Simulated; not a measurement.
# From HSE06 to G0W0: MgF2 (Sellaite), part 2 of 2

Wanted: the gap of MgF2 (Sellaite) with a many-body correction, and the time that it takes.

HSE06, then G0W0 on it, plane waves, PAW. Known limits of the many-body steps: finite bands, screening cutoff and k mesh; no spin-orbit coupling in G0W0.

So far. Step 2 (HSE06 levels on the mesh and at listed points): Over mesh and listed points the gap is 9.446 eV, direct, at k = Γ.

In doubt: masses and optical values from hybrid runs of this build are listed as unsure (step 3), which bears on the screening that GW takes from such a start.

### 3. The quasiparticle correction

G0W0 replaces the xc potential by a self-energy built once from the orbitals of the start. Levels are corrected in the window of bands that the input names, at points of the mesh.

This step: G0W0 on HSE06, plane waves, PAW.

The input, input.yaml:

```yaml
crystal:
  lattice:
    - [4.625, 0.0, 0.0]
    - [0.0, 4.625, 0.0]
    - [0.0, 0.0, 3.052]
  atoms:
    - { symbol: Mg, position: [0.0, 0.0, 0.0] }
    - { symbol: Mg, position: [0.5, 0.5, 0.5] }
    - { symbol: F, position: [0.303, 0.303, 0.0] }
    - { symbol: F, position: [0.197, 0.803, 0.5] }
    - { symbol: F, position: [0.697, 0.697, 0.0] }
    - { symbol: F, position: [0.803, 0.197, 0.5] }
kpoints:
  mp_grid: { grid: [4, 4, 6] }
hamiltonian:
  xc: hse06
scf:
  occupations: { method: fixed }
gw:
  n_empty_bands: 194
  ecut_chi: 120
  qp_bands: [v2, c2]
  qp_kpoints: band_edges
  screening: { model: contour_deformation }
```

On the command line:

```bash
> dft run input.yaml --threads 3 --pin off --max-ram 92160MiB --backend cuda --events-out ev --progress --plain --runs-dir out --devices 1 --max-vram 13GiB
```

Numbers of over 12 decimals in the logs are rounded to 6 here.

What it wrote:

```text
GPUs: using 1 of 1 available (devices: 1).
[...]
GPU FFT provider: cuFFT
GPU libraries: cuBLAS 13.8.2, cuFFT 12.4.0, cuSOLVER 12.3.4
Crystal: 6 atoms, lattice volume = 65.284 Å³
Basis set: ecut = 420 eV, 1259 PW (Γ)
Bands: 30, of which v1, the nominal top of the filled ones, is band 24 counted from 1 (23 counted from 0)
Symmetry: 16 space group operations
[...]
k-points: 24 of 96
[...]
GPU buffer pool allocated for 24576 grid points (all kernels)
[...]
SCF iter   1: F=—  HF=-7091.073180 eV  |F-HF|=—  |Δ(HF+E_count)|=         —  Δρ=7.36e-4  dr2=1.99e-4  ethr=1.77e-3  ⟨swp⟩=2.0  Hψ=4869  notcnv=0
[...]
SCF iter   2: F=-7091.073722 eV  HF=-7091.073583 eV  |F-HF|=1.39e-4  |Δ(HF+E_count)|=   4.02e-4  Δρ=3.39e-4  dr2=3.84e-5  ethr=4.15e-7  ⟨swp⟩=5.2  Hψ=2225  notcnv=0  defer=5
SCF 1 stopped early in 2 iterations: F = -7091.073722 eV  dr2 = 3.84e-5
[...]
GPU FFT provider: cuFFT
GPU libraries: cuBLAS 13.8.2, cuFFT 12.4.0, cuSOLVER 12.3.4
[...]
GPU buffer pool allocated for 24576 grid points (all kernels)
[...]
Frozen-core exchange: fock
SCF iter   1: F=—  HF=-7091.299467 eV  |F-HF|=—  |Δ(HF+E_count)|=         —  Δρ=8.29e-3  dr2=3.81e-2  ethr=7.99e-7  ⟨swp⟩=6.7  Hψ=3537  notcnv=0
[...]
SCF iter   7: F=-7091.295890 eV  HF=-7091.295890 eV  |F-HF|=3.84e-9  |Δ(HF+E_count)|=   8.65e-6  Δρ=4.98e-6  dr2=3.47e-7  ethr=7.27e-10  ⟨swp⟩=4.1  Hψ=2559  notcnv=0
SCF 2 stopped early in 7 iterations: F = -7091.295890 eV  dr2 = 3.47e-7
hybrid outer 1: dexx = +1.080e-2 eV, tail = 9.02e-5 eV
GPU FFT provider: cuFFT
GPU libraries: cuBLAS 13.8.2, cuFFT 12.4.0, cuSOLVER 12.3.4
GPU buffer pool allocated for 24576 grid points (all kernels)
[...]
Frozen-core exchange: fock
SCF iter   1: F=—  HF=-7091.296149 eV  |F-HF|=—  |Δ(HF+E_count)|=         —  Δρ=6.82e-5  dr2=3.11e-6  ethr=9.39e-7  ⟨swp⟩=2.6  Hψ=1620  notcnv=0
[...]
SCF iter   3: F=-7091.296148 eV  HF=-7091.296149 eV  |F-HF|=4.08e-8  |Δ(HF+E_count)|=   5.02e-7  Δρ=1.25e-5  dr2=4.07e-8  ethr=3.24e-10  ⟨swp⟩=4.1  Hψ=2290  notcnv=0  defer=4
SCF 3 converged in 3 iterations: F = -7091.296148 eV  dr2 = 4.07e-8
[...]
NSCF: frozen V_eff on 24 k-points
Exchange-term sweep: 0 of 24 (spin, k) points
Exchange-term sweep: 2 of 24 (spin, k) points
Exchange-term sweep: 3 of 24 (spin, k) points
Exchange-term sweep: 4 of 24 (spin, k) points
Exchange-term sweep: 5 of 24 (spin, k) points
Exchange-term sweep: 6 of 24 (spin, k) points
Exchange-term sweep: 8 of 24 (spin, k) points
Exchange-term sweep: 9 of 24 (spin, k) points
Exchange-term sweep: 10 of 24 (spin, k) points
Exchange-term sweep: 11 of 24 (spin, k) points
Exchange-term sweep: 12 of 24 (spin, k) points
Exchange-term sweep: 14 of 24 (spin, k) points
Exchange-term sweep: 15 of 24 (spin, k) points
Exchange-term sweep: 16 of 24 (spin, k) points
Exchange-term sweep: 17 of 24 (spin, k) points
Exchange-term sweep: 18 of 24 (spin, k) points
Exchange-term sweep: 20 of 24 (spin, k) points
Exchange-term sweep: 21 of 24 (spin, k) points
Exchange-term sweep: 22 of 24 (spin, k) points
Exchange-term sweep: 23 of 24 (spin, k) points
Exchange-term sweep: 24 of 24 (spin, k) points
G₀W₀ screening: q 1/24
[... further progress lines ...]
[...]
Free energy (F): -7091.296149 eV
Frozen-core exchange: fock
[...]
Internal energy: -7091.296149 eV  (E = F + TS)
E sigma→0 (E₀):  -7091.296149 eV
Fermi energy:    0.655838 eV
[...]
--- Band table (eV; the first three rows and the last of 24) ---
  k-point 0: bands = [... 20 lower, -0.0219, 0.3637, 0.3637, 0.6558, 10.1017, 15.3599, 15.3599]
  k-point 1: bands = [... 20 lower, -0.5034, 0.2641, 0.2641, 0.5146, 10.9088, 15.9897, 15.9897]
  k-point 2: bands = [... 20 lower, -0.9368, -0.0026, -0.0026, 0.0967, 12.7965, 16.7998, 17.3521]
  k-point 23: bands = [... 20 lower, 0.0120, 0.0120, 0.1811, 0.1811, 16.3582, 16.3582, 16.5706]
  guard bands above this table: 3 of the run's 30 bands. The solve was not asked for them (output.publish_guard_bands: true or output.eigenvalues: true publishes all)
--- G₀W₀: contour deformation, 5 samples at zero and on the imaginary axis and 3 off it, 96 q-points, 194 empty bands' worth ---
  eigenvalues of the whole cell's RPA ε∞ on this k-mesh (on a slab, of 1 + 4πα/V) = 1.7645, 1.7645, 1.7908; static W/v taken at q = 0 is 0.563908
  gw.qp_kpoints: band_edges: 12 of 24 stored k-points solved, in 1 pass; an edge of the gap read off the rows below is read off those points alone
    valence top: of the k-points left out ik 6 came nearest to being solved in a further pass, in band 24 (counted from 1, as in the quasiparticle table): it holds the edge there only if its correction is more favourable than any solved in that band by at least 0.503 eV; those differ by 0.138 eV
    conduction bottom: of the k-points left out ik 2 came nearest to being solved in a further pass, in band 25 (counted from 1, as in the quasiparticle table): it holds the edge there only if its correction is more favourable than any solved in that band by at least 2.624 eV; those differ by 0.453 eV
    ik  band        ε_KS         Σx   Σc(E_QP)       V_xc       Z   E_QP_lin       E_QP  E_QP is
     0    23      0.3637   -32.3073     4.5809   -26.2280  0.8492    -1.1463    -1.1347  root
     0    24      0.6558   -32.4774     4.6892   -26.2882  0.8476    -0.8560    -0.8441  root
     0    25     10.1017    -7.0582    -2.9031   -11.2540  0.9129    11.3989    11.3945  root
     0    26     15.3599    -5.3976    -3.1611    -9.9415  0.9091    16.7489    16.7427  root
     1    23      0.2641   -32.1761     4.5869   -26.0701  0.8489    -1.2670    -1.2550  root
     1    24      0.5146   -32.2621     4.6815   -26.0537  0.8475    -1.0247    -1.0123  root
     1    25     10.9088    -7.7202    -2.8528   -11.9599  0.9096    12.3011    12.2958  root
     1    26     15.9897    -5.8142    -3.1610   -10.4345  0.9060    17.4563    17.4491  root
     3    23     -0.2324   -31.4067     4.6537   -25.1145  0.8466    -1.8858    -1.8708  root
     3    24     -0.2324   -31.4067     4.6537   -25.1145  0.8466    -1.8858    -1.8708  root
     3    25     14.9916    -8.2367    -2.9871   -12.8980  0.8991    16.6755    16.6658  root
     3    26     14.9916    -8.2367    -2.9871   -12.8980  0.8991    16.6755    16.6658  root
     4    23      0.3131   -32.2148     4.5934   -26.1079  0.8489    -1.2123    -1.2003  root
     4    24      0.5066   -32.2510     4.6737   -26.0528  0.8476    -1.0302    -1.0178  root
     4    25     10.8515    -7.6725    -2.8529   -11.9046  0.9099    12.2359    12.2308  root
     4    26     14.3811    -7.1474    -3.0208   -11.6928  0.9048    15.9133    15.9058  root
     5    23      0.2167   -32.0775     4.6011   -25.9415  0.8486    -1.3306    -1.3182  root
     5    24      0.4316   -32.1804     4.6725   -25.9717  0.8475    -1.1172    -1.1046  root
     5    25     11.5596    -8.0336    -2.8448   -12.3292  0.9075    13.0164    13.0105  root
     5    26     14.9497    -7.4944    -3.0227   -12.1069  0.9021    16.5480    16.5395  root
     8    23      0.2770   -32.0189     4.6365   -25.8365  0.8479    -1.2817    -1.2689  root
     8    24      0.2770   -32.0189     4.6365   -25.8365  0.8479    -1.2817    -1.2689  root
     8    25     12.5666    -8.1081    -2.8769   -12.5027  0.9053    14.0912    14.0843  root
     8    26     12.5666    -8.1081    -2.8769   -12.5027  0.9053    14.0912    14.0843  root
     9    23      0.2268   -31.9564     4.6481   -25.7484  0.8476    -1.3461    -1.3330  root
     9    24      0.2268   -31.9564     4.6481   -25.7484  0.8476    -1.3461    -1.3330  root
     9    25     13.1479    -8.2749    -2.8933   -12.7363  0.9035    14.7235    14.7159  root
     9    26     13.1479    -8.2749    -2.8933   -12.7363  0.9035    14.7235    14.7159  root
    12    23      0.1731   -32.0087     4.6105   -25.8497  0.8483    -1.3880    -1.3753  root
    12    24      0.3808   -32.1106     4.6492   -25.9233  0.8479    -1.1700    -1.1574  root
    12    25     11.5137    -8.0252    -2.8417   -12.3144  0.9076    12.9671    12.9612  root
    12    26     14.7990    -7.1550    -2.9308   -11.6046  0.9032    16.3255    16.3178  root
    13    23      0.1274   -31.9702     4.6137   -25.8005  0.8482    -1.4415    -1.4286  root
    13    24      0.3630   -32.1326     4.6574   -25.9355  0.8477    -1.1894    -1.1767  root
    13    25     12.1424    -8.1937    -2.8558   -12.5502  0.9059    13.6496    13.6430  root
    13    26     15.2767    -7.2927    -2.9373   -11.7860  0.9014    16.8411    16.8327  root
    14    23      0.0149   -31.8079     4.5872   -25.6477  0.8483    -1.5714    -1.5582  root
    14    24      0.1961   -31.9178     4.6522   -25.6944  0.8475    -1.3883    -1.3750  root
    14    25     13.6658    -8.1219    -2.9359   -12.6419  0.9030    15.2579    15.2499  root
    14    26     16.3388    -6.9179    -2.9780   -11.4547  0.9001    17.9063    17.8975  root
    17    23      0.1573   -31.9161     4.6365   -25.7145  0.8477    -1.4210    -1.4078  root
    17    24      0.1573   -31.9161     4.6365   -25.7145  0.8477    -1.4210    -1.4078  root
    17    25     13.6113    -8.2584    -2.9193   -12.7725  0.9026    15.2142    15.2061  root
    17    26     13.6113    -8.2584    -2.9193   -12.7725  0.9026    15.2142    15.2061  root
    23    23      0.1811   -31.9993     4.6077   -25.8349  0.8483    -1.3884    -1.3756  root
    23    24      0.1811   -31.9993     4.6077   -25.8349  0.8483    -1.3884    -1.3756  root
    23    25     16.3582    -4.2137    -3.0579    -8.4931  0.9120    17.5846    17.5797  root
    23    26     16.3582    -4.2137    -3.0579    -8.4931  0.9120    17.5846    17.5797  root
```

Wall time 49 s (1 × NVIDIA H100 80GB HBM3 (shared by 6 runs) with 3 threads of AMD EPYC 7R13 (Zen 3), shared host); peak memory 1.7 GiB; 61 s of CPU time.

This step gave:

- bands summed: 218
- RPA ε∞ on this mesh (eigenvalues): 1.764, 1.764, 1.791
- plane waves in the screening matrix: 189
- q-points in the mesh: 96
- G0W0 gap over the corrected points: 12.24 eV
- k of the valence top: 0, 0, 0
- k of the conduction bottom: 0, 0, 0
- starting gap on the mesh: 9.446 eV
- Z at the valence top: 0.8476
- Z at the conduction bottom: 0.9129
- least direct G0W0 gap over the corrected points: 12.24 eV

Over 12 of 24 irreducible mesh points the G0W0 gap is 12.239 eV, direct, at k = Γ. The HSE06 gap of this run on the mesh is 9.446 eV. The two states that bound the G0W0 gap lie that far apart at the start, so the correction of the gap is 12.239 − 9.446 = +2.793 eV.

Labels follow the order of the start: v1 is the top filled band, c1 the lowest empty one; levels that stay degenerate share a row, the window can cut a multiplet, doubted levels are not marked in this list, bands outside the window were not corrected, and the list may be a part of the corrected levels. The levels before and after the correction (eV, zero at the valence-band top of each column):

```csv
,conduction bottom,valence top
HSE06,9.45,0.00
G0W0,12.24,0.00
```

```csv
,level,occupation,energy (eV)
HSE06,Γ v2,2,-0.292
HSE06,Γ v1,2,0.000
HSE06,Γ c1,0,9.446
HSE06,Γ c2,0,14.704
G0W0,Γ v2,2,-0.291
G0W0,Γ v1,2,0.000
G0W0,Γ c1,0,12.239
G0W0,Γ c2,0,17.587
```

The parts of the quasiparticle energy for the two states that bound the G0W0 gap, in eV on the run's own scale (QP = start + Σx + Σc − Vxc, with Σc at the quasiparticle energy):

```csv
edge,k,band,start,Σx,Σc,Vxc,Z,QP
valence top,Γ,24,0.656,−32.477,4.689,−26.288,0.848,−0.844
conduction bottom,Γ,25,10.102,−7.058,−2.903,−11.254,0.913,11.395
```

For a hybrid start, Vxc holds its share of exact exchange.

### 4. The runs together

Each gap is the least one over the points named; times are wall times on shared hosts, not benchmarks. A G0W0 time includes the run's own self-consistent start. Runs with listed points see these and the mesh alone, so an edge that moves elsewhere is missed.

```csv
level,mesh,"files, cutoff","bands summed, screening",points,gap (eV),valence top,conduction bottom,least direct gap (eV),time
HSE06,4×4×6,"soft_2 PAW, 420 eV",-,mesh and listed points,9.446,Γ,Γ,9.446,31 s
G0W0@HSE06,4×4×6,"soft_2 PAW, 420 eV","218, 120 eV",12 of 24 irreducible mesh points,12.239,Γ,Γ,12.239,49 s
```

### 5. What came out

```
HSE06 gap over mesh and listed points                : 9.446 eV, direct, at k = Γ
G0W0@HSE06 gap over 12 of 24 irreducible mesh points : 12.239 eV, direct, at k = Γ
GW settings                                          : 4×4×6 mesh, 194 empty bands, screening to 120 eV
known limits                                         : finite bands, screening cutoff and k mesh; no spin-orbit coupling in G0W0
```

What this shows: Over 12 of 24 irreducible mesh points the G0W0 gap is 12.239 eV, direct, at k = Γ. The HSE06 gap of this run on the mesh is 9.446 eV. The two states that bound the G0W0 gap lie that far apart at the start, so the correction of the gap is 12.239 − 9.446 = +2.793 eV. The valence state moves by −0.844 − 0.656 = −1.500 eV and the conduction state by 11.395 − 10.102 = +1.293 eV, on the run's own scale; how far single levels stand from their limit in bands is not shown. Both edges that HSE06 shows over mesh and listed points lie at k points where levels were corrected. Levels at other points were not corrected, so a lower G0W0 gap elsewhere in the zone is not ruled out. No second run with other bands and screening cutoff is shown, so the distance to the basis limit is not known. On another start, G0W0@PBE runs of this series (4×4×6 mesh, soft_2 PAW; not shown as steps) give 11.417 eV with 92 bands and 60 eV, 11.237 eV with 218 bands and 120 eV and 11.437 eV with 443 bands and 200 eV. G0W0 on other starts in this series, not shown as steps and not all at these settings: 11.237 eV on PBE (4×4×6, soft_2 PAW, 218 bands, 120 eV) and 11.196 eV on LDA (4×4×6, soft_2 PAW, 218 bands, 120 eV). The G0W0 runs are scalar-relativistic. No pair of G0W0 runs that differ in the mesh alone is shown (4×4×6 is a supercell whose nearest images lie 18 Å apart), so the error from the mesh is not known here. G0W0 is shown with one set of atomic data (soft_2 PAW), so the error from the files is not known here.

[Paths, hosts, dates, memory and timing lines, banners, echoed tables and standing remarks are left out of the program output.]

[Logs are printed without paths, hosts, clocks, repeated set-up lines and the standing remarks that a program may print on its own settings, such as how far it seeks lower states.]

[Runs of the session that timed out or met a known fault of the program may be left out.]

[Cells called generated may have been cut or substituted from an entry of the Crystallography Open Database or the Materials Project.]

[Hosts, paths, dates, database ids (printed as entryN), source tags and the programs' standing remarks are cut or masked in the printed files.]

[Where an RPA ε∞ is given, it is that of the G0W0 mesh and is not shown converged in it. Names of k-points follow the symmetry that the program found, which can be lower than the space group named. Band edges on a path are those of the sampled points; other points can move an edge, and change direct to indirect where valleys lie close.]

[Hybrid gaps are those of their k-mesh and are not shown converged in it.]
